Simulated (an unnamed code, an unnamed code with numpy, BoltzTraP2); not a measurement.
# Carriers in ZnS, part 2 of 3

Wanted: the gap, valleys, effective masses and constant-relaxation-time transport of ZnS.

unnamed code; DFT PBEsol, scalar-relativistic, plane waves, PAW.

So far, gap on the ground-state mesh (eV): 1.97 in steps 2, 3 and 5.

The database entry behind the starting cell differs from later determinations by our own check (about 0.1 % short), so it need not match the best structure at ambient conditions.

**6. Boltzmann transport at constant relaxation time**

The bands are interpolated by star functions and summed on a fine mesh. With rigid bands and one relaxation time τ, the Seebeck coefficient is free of τ and the conductivities scale with it.

This step: DFT PBEsol, scalar-relativistic, plane waves, PAW (unnamed code with numpy post-processing).

This step gave:

| Item | Value |
| --- | --- |
| hole density-of-states mass at 300 K | 2.14 m_e, all valleys |
| electron density-of-states mass at 300 K | 0.168 m_e, all valleys; rough where light |
| gap used | 1.972 eV |

Rigid bands, constant relaxation time; rows that the mesh does not resolve are left out; x, y and z agree. Transport, by row, the first 40 of 45 rows:

```
T (K)  doping (cm^-3, + holes)  mu - E_VBM (eV)  S x (uV/K)  sigma/tau x (1/(Ω m s))  kappa_e/tau x (W/(m K s))  S² sigma/tau x (W/(m K² s))  R_H, B along z (cm³/C)  Lorenz number (1e-8 V²/K²)  conductivity mass (m_e)  minority/majority carriers  mean S with tau ~ 1/DOS (uV/K)
  300                 -1.00e21            3.139       -13.1                  5.71e19                    4.42e14                       9.74e9                -0.00534                        2.58                    0.493                    1.40e-54                            18.6
  300                 -3.00e20             2.66         -15                  2.63e19                    1.91e14                       5.93e9                 -0.0203                        2.42                    0.321                    5.30e-46                            -1.4
  300                 -1.00e20             2.36       -26.7                  1.15e19                    8.29e13                       8.21e9                 -0.0622                        2.41                    0.245                    1.80e-40                            -8.4
  300                 -3.00e19            2.163       -54.2                  4.17e18                    2.88e13                      1.22e10                  -0.208                         2.3                    0.203                    1.20e-36                           -27.8
  300                 -1.00e19            2.064      -101.9                  1.52e18                    9.73e12                      1.58e10                  -0.626                        2.13                    0.185                    1.70e-34                             -70
  300                 -1.00e18            1.963      -265.1                  1.61e17                    9.10e11                      1.13e10                   -6.27                        1.89                    0.175                    8.20e-32                          -218.4
  300                 -1.00e17            1.899      -459.3                  1.62e16                    8.95e10                       3.41e9                   -62.7                        1.84                    0.174                    9.80e-30                          -409.3
  300                  1.00e17           0.1724       799.9                  3.80e15                    2.02e10                       2.43e9                    63.2                        1.78                    0.742                    1.00e-29                           752.4
  300                  1.00e18           0.1128       601.6                  3.80e16                    2.03e11                      1.38e10                    6.32                        1.78                    0.742                    9.90e-32                           554.2
  300                  3.00e18           0.0842         507                  1.14e17                    6.08e11                      2.93e10                     2.1                        1.78                    0.741                    1.10e-32                             460
  300                  1.00e19           0.0523       403.8                  3.80e17                    2.03e12                      6.20e10                   0.629                        1.78                    0.741                    9.60e-34                           357.7
  300                  3.00e19           0.0218       310.4                  1.14e18                    6.16e12                      1.10e11                   0.208                        1.79                    0.739                    9.80e-35                           266.9
  300                  1.00e20          -0.0164       210.8                  3.83e18                    2.12e13                      1.70e11                   0.061                        1.85                    0.735                    6.70e-36                           173.6
  300                  3.00e20          -0.0646       128.3                  1.14e19                    6.90e13                      1.88e11                  0.0197                        2.01                     0.74                    3.50e-37                            97.5
  300                  1.00e21           -0.158        64.4                  3.64e19                    2.48e14                      1.51e11                 0.00556                        2.27                    0.774                    2.80e-39                            42.1
  600                 -3.00e20            2.654       -30.6                  2.60e19                    3.74e14                      2.43e10                 -0.0204                         2.4                    0.325                    4.00e-23                            -2.5
  600                 -1.00e20            2.351       -54.2                  1.13e19                    1.57e14                      3.32e10                 -0.0625                        2.31                    0.249                    4.20e-20                           -19.6
  600                 -3.00e19            2.149      -103.3                  4.02e18                    5.12e13                      4.29e10                  -0.209                        2.12                     0.21                    6.90e-18                           -59.5
  600                 -1.00e19            2.038      -172.5                  1.44e18                    1.70e13                      4.29e10                  -0.628                        1.96                    0.195                    1.80e-16                          -125.4
  600                 -3.00e18            1.954        -265                  4.46e17                    5.01e12                      3.13e10                    -2.1                        1.87                     0.19                    3.00e-15                          -214.9
  600                 -1.00e18            1.891      -356.2                  1.50e17                    1.66e12                      1.90e10                   -6.29                        1.84                    0.188                    3.10e-14                          -304.7
  600                 -1.00e17            1.769        -553                  1.51e16                    1.65e11                       4.61e9                   -62.9                        1.83                    0.187                    3.30e-12                          -500.8
  600                  1.00e17           0.4013       884.5                  3.73e15                    4.00e10                       2.92e9                    58.8                        1.79                    0.755                    3.30e-12                           840.4
  600                  1.00e18           0.2822       686.1                  3.73e16                    4.00e11                      1.76e10                    5.88                        1.79                    0.755                    3.30e-14                             642
  600                  3.00e18           0.2252       591.5                  1.12e17                    1.20e12                      3.92e10                    1.96                        1.79                    0.755                    3.60e-15                           547.5
  600                  1.00e19           0.1625       487.9                  3.73e17                    4.01e12                      8.88e10                   0.587                        1.79                    0.755                    3.20e-16                           444.1
  600                  3.00e19           0.1042       393.8                  1.12e18                    1.21e13                      1.73e11                   0.195                         1.8                    0.756                    3.50e-17                           350.3
  600                  1.00e20           0.0368       291.9                  3.72e18                    4.08e13                      3.17e11                  0.0582                        1.83                    0.757                    2.80e-18                           249.7
  600                  3.00e20          -0.0344       202.8                  1.11e19                    1.26e14                      4.56e11                  0.0191                         1.9                    0.764                    2.40e-19                           163.1
  600                  1.00e21          -0.1445         118                  3.58e19                    4.45e14                      4.99e11                 0.00552                        2.07                    0.787                    8.50e-21                            83.6
  900                 -3.00e20            2.643       -46.7                  2.56e19                    5.50e14                      5.60e10                 -0.0205                        2.38                     0.33                    2.30e-15                            -4.8
  900                 -1.00e20            2.337       -80.4                  1.10e19                    2.18e14                      7.11e10                 -0.0629                        2.21                    0.256                    3.60e-13                           -32.8
  900                 -3.00e19            2.125        -144                  3.84e18                    6.95e13                      7.96e10                  -0.211                        2.01                     0.22                    1.90e-11                           -90.4
  900                 -1.00e19            1.996      -222.3                  1.36e18                    2.32e13                      6.72e10                  -0.633                         1.9                    0.207                    2.90e-10                          -166.9
  900                 -3.00e18            1.886      -319.5                  4.17e17                    6.92e12                      4.26e10                   -2.11                        1.84                    0.203                     4.00e-9                          -262.9
  900                 -1.00e18            1.796      -412.2                  1.40e17                    2.30e12                      2.38e10                   -6.33                        1.83                    0.201                     3.90e-8                          -355.2
  900                 -1.00e17            1.615      -609.7                  1.40e16                    2.30e11                       5.22e9                   -63.3                        1.82                    0.201                     4.00e-6                          -552.5
  900                  1.00e17            0.651       936.6                  3.62e15                    5.95e10                       3.18e9                    56.6                        1.82                    0.778                     4.00e-6                           888.3
  900                  1.00e18           0.4724       738.2                  3.62e16                    5.91e11                      1.98e10                    5.66                        1.81                    0.778                     4.00e-8                           691.6
  900                  3.00e18            0.387       643.6                  1.09e17                    1.77e12                      4.50e10                    1.89                        1.81                    0.778                     4.40e-9                             597
```

Mean of the diagonal. Table of Seebeck coefficient by p-type doping:

```
p-type doping (cm^-3)  300 K (μV/K)  600 K (μV/K)  900 K (μV/K)
               1.0e17           800           884           937
               1.0e18           602           686           738
               3.0e18           507           592           644
               1.0e19           404           488           540
               3.0e19           310           394           446
               1.0e20           211           292           343
               3.0e20           128           203           252
               1.0e21          64.4           118           160
```

Density of states against energy, zero at the valence-band maximum; read off at these points:

```
energy (eV)  density of states (states/eV/cell)
      -1.50                                1.75
      -1.48                                1.83
      -1.40                                1.73
      -1.30                                1.81
      -1.20                                1.80
      -1.10                                1.80
      -1.00                                1.72
      -0.90                                1.78
      -0.80                                1.31
      -0.70                                1.03
      -0.60                               0.963
      -0.50                               0.779
      -0.40                               0.664
      -0.30                               0.546
      -0.20                               0.427
      -0.10                               0.296
       0.00                               0.026
       0.10                                   0
       0.20                                   0
       0.30                                   0
       0.40                                   0
       0.50                                   0
       0.60                                   0
       0.70                                   0
       0.80                                   0
       0.90                                   0
       1.00                                   0
       1.10                                   0
       1.20                                   0
       1.30                                   0
       1.40                                   0
       1.50                                   0
       1.60                                   0
       1.70                                   0
       1.80                                   0
       1.90                                   0
       2.00                               0.002
       2.10                               0.006
       2.20                               0.011
       2.30                              0.0150
       2.40                              0.0280
       2.50                               0.029
       2.60                               0.037
       2.70                               0.035
       2.80                              0.0530
       2.90                              0.0490
       3.00                               0.066
       3.10                               0.066
       3.20                               0.132
       3.30                               0.372
       3.40                               0.544
```

Settings: bands on 22×22×22 points, 2036 star functions (5 a point), sums on 120×120×120; no shift of the gap.

The thermal density-of-states mass of electrons, 0.17 mₑ, agrees with 0.16 mₑ from the curvature and the valley count.

**7. The same bands in BoltzTraP2**

A public code on the same bands checks the own sums.

This step: DFT PBEsol, scalar-relativistic, plane waves, PAW; rigid bands, constant relaxation time (BoltzTraP2 26.3.1).

Run with:

```bash
$ btp2 -vv -n 4 interpolate -m 3 -e -0.11 -E 0.11 boltztrap.boltztrap
$ btp2 -vv -n 4 integrate interpolation.bt2 300:801:250
```

It took 5.7 s on 4 threads of Arm Neoverse V1, shared host; peak memory 0.39 GiB; 6.3 s of CPU time.

(Part 2 of 3 ends here.)

[Launcher and loader lines and one remark on files are left out of these logs.]

[Logs are printed without paths, hosts, clocks, repeated set-up lines and the standing remarks that a program may print on its own settings, such as how far it seeks lower states.]

[Hosts, paths, dates, database ids (printed as entryN), source tags and the programs' standing remarks are cut or masked in the printed files.]
